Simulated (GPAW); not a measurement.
**Monolayer ZrHBr: surface electronic structure**

Aim: the bands that angle-resolved photoemission would see on monolayer ZrHBr, and the vacuum level.

Main program and level: GPAW 26.7.0; DFT, LDA, PAW datasets of GPAW, plane waves, scalar-relativistic.

### 1. The structure

Symmetry: P-3m1, No. 164, trigonal system. Conventional cell: a = 3.451 Å, b = 3.451 Å, c = 10.228 Å, α = 90.00°, β = 90.00°, γ = 120.00°. Zr has 4 H at 2.07 to 2.18 Å and 3 Br at 2.76 Å nearest. Nearest to Br lie 3 Zr at 2.76 Å and 1 H at 2.79 Å. H has 4 Zr at 2.07 to 2.18 Å nearest. Farther neighbours and most contacts between anions are not listed.

Coordinates:

```
Zr Br H
1.0
     3.45098    0.00000    0.00000
    -1.72549    2.98863    0.00000
     0.00000    0.00000   10.22842
Zr Br H
2 2 2
Direct
  0.66667 0.33333 0.35601
  0.33333 0.66667 0.64399
  0.66667 0.33333 0.83119
  0.33333 0.66667 0.16881
  0.66667 0.33333 0.55837
  0.33333 0.66667 0.44163
```

### 2. The crystal that the slab is cut from

The crystal itself, as given and without relaxation, is the reference for what the surface changes.

Contents of run.py:

```python
import json
import numpy as np
from ase import Atoms
from ase.parallel import paropen
from gpaw import GPAW, PW, FermiDirac, Mixer, MixerDif, setup_paths

atoms = Atoms(['Zr', 'Zr', 'Br', 'Br', 'H', 'H'],
              cell=[[3.450975, 0.0, 0.0], [-1.725488, 2.988632, 0.0], [0.0, 0.0, 10.228425]],
              scaled_positions=[[0.666667, 0.333333, 0.356008], [0.333333, 0.666667, 0.643992], [0.666667, 0.333333, 0.831187], [0.333333, 0.666667, 0.168813], [0.666667, 0.333333, 0.55837], [0.333333, 0.666667, 0.44163]],
              pbc=(True, True, True))
params = dict(mode=PW(500),
              xc='LDA',
              kpts={'size': (12, 12, 4), 'gamma': True},
              occupations=FermiDirac(0.05),
              nbands=-12,
              maxiter=200,
              txt='gs.txt')
atoms.calc = calc = GPAW(**params)
atoms.get_potential_energy()
ef = calc.get_fermi_level()
nk, ns = len(calc.get_ibz_k_points()), calc.get_number_of_spins()
out = dict(free=atoms.get_potential_energy(force_consistent=True), ef=ef, nel=calc.get_number_of_electrons(), cell=atoms.cell[:], frac=atoms.get_scaled_positions(wrap=False),
           eig=[[calc.get_eigenvalues(k, s) for k in range(nk)] for s in range(ns)], forces=atoms.get_forces(apply_constraint=False))
out['site_potential'] = calc.get_atomic_electrostatic_potentials()
dense = calc.fixed_density(kpts={'size': (18, 18, 6), 'gamma': True}, txt='dos.txt')
out['eig_dense'] = [[dense.get_eigenvalues(k, s) for k in range(len(dense.get_ibz_k_points()))] for s in range(ns)]
dos = dense.dos(shift_fermi_level=False)
e = ef + np.arange(-30, 12, 0.05)
out['e'], out['dos'] = e - ef, dos.raw_dos(e, width=0.1)
with paropen('out.json', 'w') as f:
    json.dump(out, f, default=lambda a: a.tolist())
```

Launch:

```console
$ OMP_NUM_THREADS=1 mpirun -n 4 gpaw python run.py > run.log
```

Numbers of over 12 decimals in the logs are rounded to 6 here.

The log of the run:

```text
__  _  _
 | _ |_)|_||  |
 |__||  | ||/\| - 26.7.0

units:  Angstrom and eV
cores:  4
OpenMP: True

Versions:

Paths:

Git-hashes:

OMP_NUM_THREADS: 1

Environment variables:
  GPAW_CPUPY:          False
  GPAW_DEBUG:          False
  GPAW_MPI_BACKEND:    cgpaw
  GPAW_MPI_OPTIONS:    None
  GPAW_NO_C_EXTENSION: False
  GPAW_NO_GPU_MPI:     False
  GPAW_TRACE:          False
  GPAW_USE_GPUS:       False

Input parameters:
  mode=PW(ecut=500.0),
  kpts=MonkhorstPack(size=(12, 12, 4), gamma=True),
  maxiter=200,
  nbands=-12,
  occupations=Occupations(name='fermi-dirac', width=0.05, fixmagmom=False),
  xc=XC(name='LDA')

Diagonalizing LCAO Hamiltonian
Converting LCAO to pw mode

           Br

        Zr

        H  H

           Zr

        Br

Atoms  # Å, Bohr magnetons
|   | symbol |         x |        y |        z |    initial magnetic moments |
|---|--------|-----------|----------|----------|-----------------------------|
| 0 |     Zr |  1.725489 | 0.996210 | 3.641401 | ( 0.0000,  0.0000,  0.0000) |
| 1 |     Zr | -0.000002 | 1.992422 | 6.587024 | ( 0.0000,  0.0000,  0.0000) |
| 2 |     Br |  1.725489 | 0.996210 | 8.501734 | ( 0.0000,  0.0000,  0.0000) |
| 3 |     Br | -0.000002 | 1.992422 | 1.726691 | ( 0.0000,  0.0000,  0.0000) |
| 4 |      H |  1.725489 | 0.996210 | 5.711246 | ( 0.0000,  0.0000,  0.0000) |
| 5 |      H | -0.000002 | 1.992422 | 4.517179 | ( 0.0000,  0.0000,  0.0000) |

Unit cell  # Å
| periodic |         x |        y |         z |   lengths |     angles |
|----------|-----------|----------|-----------|-----------|------------|
|      yes |  3.450975 | 0.000000 |  0.000000 |  3.450975 |  90.000000 |
|      yes | -1.725488 | 2.988632 |  0.000000 |  3.450975 |  90.000000 |
|      yes |  0.000000 | 0.000000 | 10.228425 | 10.228425 | 120.000007 |

Number of symmetries: 2
Symmetry operations  # r_c * U_cc + t_c -> r_c
|   | kind |            matrix            |
|---|------|------------------------------|
| 0 |  E   |  1, 0, 0,  0, 1, 0,  0, 0, 1 |
| 1 |  i   | -1, 0, 0,  0,-1, 0,  0, 0,-1 |

BZ-sampling:
  Number of BZ points: 576
  Number of IBZ points: 292

  Monkhorst-Pack size: [12, 12, 4]
  Monkhorst-Pack shift: [0.041667, 0.041667, 0.125]

K-points  # in reciprocal-cell coordinates
|     |                                coordinates |     weight |
|-----|--------------------------------------------|------------|
|   0 | ( -0.00000000,  -0.00000000,   0.00000000) | 0.00173611 |
|   1 | ( -0.00000000,  -0.00000000,   0.25000000) | 0.00347222 |
|   2 | ( -0.00000000,  -0.00000000,   0.50000000) | 0.00173611 |
|   3 | ( -0.00000000,   0.08333333,  -0.25000000) | 0.00347222 |
|   4 | ( -0.00000000,   0.08333333,   0.00000000) | 0.00347222 |
|   5 | ( -0.00000000,   0.08333333,   0.25000000) | 0.00347222 |
|   6 | ( -0.00000000,   0.08333333,   0.50000000) | 0.00347222 |
|   7 | ( -0.00000000,   0.16666667,  -0.25000000) | 0.00347222 |
|   8 | ( -0.00000000,   0.16666667,   0.00000000) | 0.00347222 |
|   9 | ( -0.00000000,   0.16666667,   0.25000000) | 0.00347222 |
| ... |                                            |            |
| 291 | (  0.50000000,   0.50000000,   0.50000000) | 0.00173611 |

Plane wave coefficients: 2701
Cutoff: 500.0 eV

Spin-components: 1 (collinear spins)
Bands:           32
Projectors:      28
Spin-degeneracy: 2
Datatype:        complex128

  Storage: CPU
  Wave functions: 403_810_304 bytes (100_952_576 per core)
  Projectors: 365_953_088 bytes (91_488_272 per core)

Parallelization:
  kpt:    4
  domain: 1
  band:   1

Density:
  Valence electrons: 40.0
  Components: 1
  Grid points: [18 18 54]
  Charge: 0.0  # |e|

Potential:
  Grid points: [18 18 54]

species:
  Zr:
    name:    Zirconium
    Z:       40.0
    valence: 12
    core:    28
    charge:  0.0  # [|e|]
    file:    Zr.LDA.gz
    compensation charges:
      type: gauss
      rc: 0.40  # [Å]
      lmax: 2
    cutoffs:
      filter: 2.39  # [Å]
      core: 1.59  # [Å]
    projectors
    | kind |    occ | energy [eV] | rcut [Å] |
    |------|--------|-------------|----------|
    |   4s |  2.000 |     -54.491 |    1.323 |
    |   5s |  2.000 |      -4.587 |    1.323 |
    |   4p |  6.000 |     -32.510 |    1.334 |
    |   5p |  0.000 |      -1.548 |    1.334 |
    |   4d |  2.000 |      -3.736 |    1.244 |
    |    d |        |      23.475 |    1.244 |

    Using partial waves for Zr as LCAO basis

  Br:
    name:    Bromine
    Z:       35.0
    valence: 7
    core:    28
    charge:  0.0  # [|e|]
    file:    Br.LDA.gz
    compensation charges:
      type: gauss
      rc: 0.35  # [Å]
      lmax: 2
    cutoffs:
      filter: 1.98  # [Å]
      core: 2.38  # [Å]
    projectors
    | kind |    occ | energy [eV] | rcut [Å] |
    |------|--------|-------------|----------|
    |   4s |  2.000 |     -20.306 |    1.111 |
    |   4p |  5.000 |      -8.003 |    1.111 |
    |    s |        |       6.906 |    1.111 |
    |    p |        |      19.208 |    1.111 |
    |    d |        |       0.000 |    1.111 |

    Using partial waves for Br as LCAO basis

  H:
    name:    Hydrogen
    Z:       1.0
    valence: 1
    core:    0
    charge:  0.0  # [|e|]
    file:    H.LDA.gz
    compensation charges:
      type: gauss
      rc: 0.15  # [Å]
      lmax: 2
    cutoffs:
      filter: 0.85  # [Å]
      core: 0.53  # [Å]
    projectors
    | kind |    occ | energy [eV] | rcut [Å] |
    |------|--------|-------------|----------|
    |   1s |  1.000 |      -6.353 |    0.476 |
    |    s |        |      20.858 |    0.476 |
    |    p |        |       0.000 |    0.476 |

    Using partial waves for H as LCAO basis

Reference energy: -337222.472084  # eV

eigensolver:
  PPCG
  Converge bands: occupied
  niter=2

density mixing:
  MSR1-Mixer
  Pratt-step length: 0.05
  Maximum mixing coefficient: 0.75
  Old densities: 10
  SVD Regularization: 0.005
  Good broyden scale: 1.0
  Trust region scale: 1.0
  Backstep threshold: 4.0
  History deletion threshold: 6.0
  Fourier metric: weight=20.0, sigma=0.015

occupation numbers:
  Fermi-Dirac:
    width: 0.0500  # eV

poisson solver:
  ecut: 4000.0  # eV

xc functional:
  name: None

Initialization done in: 12.139 s

convergence criteria:
- Maximum [total energy] change in last 3 cyles: 0.0005 eV / valence electron
- Maximum integral of absolute [dens]ity change: 0.0001 electrons / valence electron
- Maximum integral of absolute [eigenst]ate change: 4e-08 eV^2 / valence electron
maximum number of iterations: 200

SCF iterations
|iter     |     time |      energy | eigst |  dens |
|---------|----------|-------------|-------|-------|
|iter:   1|       0s |  -34.963725 | +0.10 |       |
|iter:   2|      12s |  -34.284684 | -1.64 | -1.17 |
|iter:   3|      19s |  -33.320460 | -1.36 | -1.24 |
|iter:   4|      27s |  -33.181111 | -1.99 | -1.57 |
|iter:   5|      35s |  -33.177894 | -3.15 | -2.02 |
|iter:   6|      43s |  -33.178025c| -4.35 | -2.56 |
|iter:   7|      50s |  -33.178045c| -5.70 | -3.10 |
|iter:   8|      58s |  -33.178046c| -6.73 | -3.89 |
|iter:   9|      66s |  -33.178045c| -8.13c| -4.49c|

Converged in 9 steps
SCF loop duration: 78.564 s (8.729 s/step)
Energy contributions relative to reference atoms: (reference = -337222.472084)

Energy contributions:
  Kinetic:          13.972435
  Coulomb:         -17.752424
  Zero:              0.611449
  External:          0.000000
  Xc:              -30.000848
  Entropy:          -0.017315
  Spinorbit:         0.000000
  ----------------------------
  Free energy:     -33.186703
  Extrapolated:    -33.178045

dipole moment: (-0.000002, -0.000004, -0.000013)  # |e|*Ang

Fermi level: 6.956
Eigenvalues  # (at kpt = [-0.000, -0.000, 0.000])
| band index |      eig [eV] | occ [0-2] |
|------------|---------------|-----------|
|          0 |       -42.596 |     2.000 |
|        ... |               |           |
|         11 |         0.332 |     2.000 |
|         12 |         1.482 |     2.000 |
|         13 |         3.343 |     2.000 |
|         14 |         3.692 |     2.000 |
|         15 |         3.692 |     2.000 |
|         16 |         3.702 |     2.000 |
|         17 |         3.702 |     2.000 |
|         18 |         5.857 |     2.000 |
|         19 |         7.104 |     0.098 |
|         20 |         7.104 |     0.098 |
|         21 |         7.461 |     0.000 |
|         22 |         7.461 |     0.000 |
|         23 |         8.926 |     0.000 |
|         24 |         8.926 |     0.000 |
|         25 |         9.134 |     0.000 |
|         26 |         9.134 |     0.000 |
|        ... |               |           |
|         31 |        14.297 |     0.000 |

No gap
No difference between direct/indirect transitions

Forces  # eV/Ang
|        x |        y |        z |
|----------|----------|----------|
| -0.00001 |  0.00001 | -0.08571 |  # Zr   0
|  0.00001 | -0.00001 |  0.08571 |  # Zr   1
| -0.00001 |  0.00001 | -0.59493 |  # Br   2
|  0.00001 | -0.00001 |  0.59493 |  # Br   3
| -0.00001 |  0.00000 | -0.00653 |  # H    4
|  0.00001 | -0.00000 |  0.00653 |  # H    5

Force computation time: 0.609  # s

timing:  # [seconds]
  Total:  271.402  # ━━━━━━━━━━━━━━━━━━━━━━━━━━━━━━━━━━━━━━━━━━━━━━━━━━━━━━━━
  Init:    11.453  # ━━╸
  SCF:     78.564  # ━━━━━━━━━━━━━━━━
  Forces:   0.609  #

Max RSS: 931.367  # MiB
```

Run time: 4.6 min. Hardware: 4 MPI ranks of Intel Xeon Platinum 8488C (Sapphire Rapids), shared host.

This step gave:

```yaml
free_energy: -33.19 eV
fermi_energy: 6.956 eV
dos_at_the_fermi_level: 1.848 states/eV/cell
```

The DOS has structure finer than the step of the table below, so its rows give means over 1 eV, whole bins alone (the curve runs from -18.6 to 3.35 eV). Peaks (eV: height): -16.6: 8.70, -6.2: 5.09, -5.8: 5.75, -4.8: 6.97, -1.6: 5.37, 0.5: 3.99, 2.4: 8.28.

The DOS by E, zero at the Fermi level; means over each step:

E (eV), DOS (states/eV/cell) and a bar:
```
      -18       0.00 
      -17       3.40 ##################
      -16       0.60 ###
      -15       0.00 
      -14       0.00 
      -13       0.00 
      -12       0.00 
      -11       0.00 
      -10       0.00 
       -9       0.00 
       -8       0.48 ###
       -7       2.27 ############
       -6       4.39 #######################
       -5       4.51 ########################
       -4       3.84 ####################
       -3       0.52 ###
       -2       1.11 ######
       -1       2.17 ###########
        0       2.09 ###########
        1       2.65 ##############
        2       5.69 ##############################
```

(Part 1 of 4 ends here.)

[Logs are printed without paths, hosts, clocks, repeated set-up lines and the standing remarks that a program may print on its own settings, such as how far it seeks lower states.]

[Hosts, paths, dates, database ids (printed as entryN), source tags and the programs' standing remarks are cut or masked in the printed files.]

[Maps of the electrostatic potential energy from the unnamed code leave out the sawtooth potential of an applied field or a dipole correction, so their vacuum need not be flat; work functions include it.]
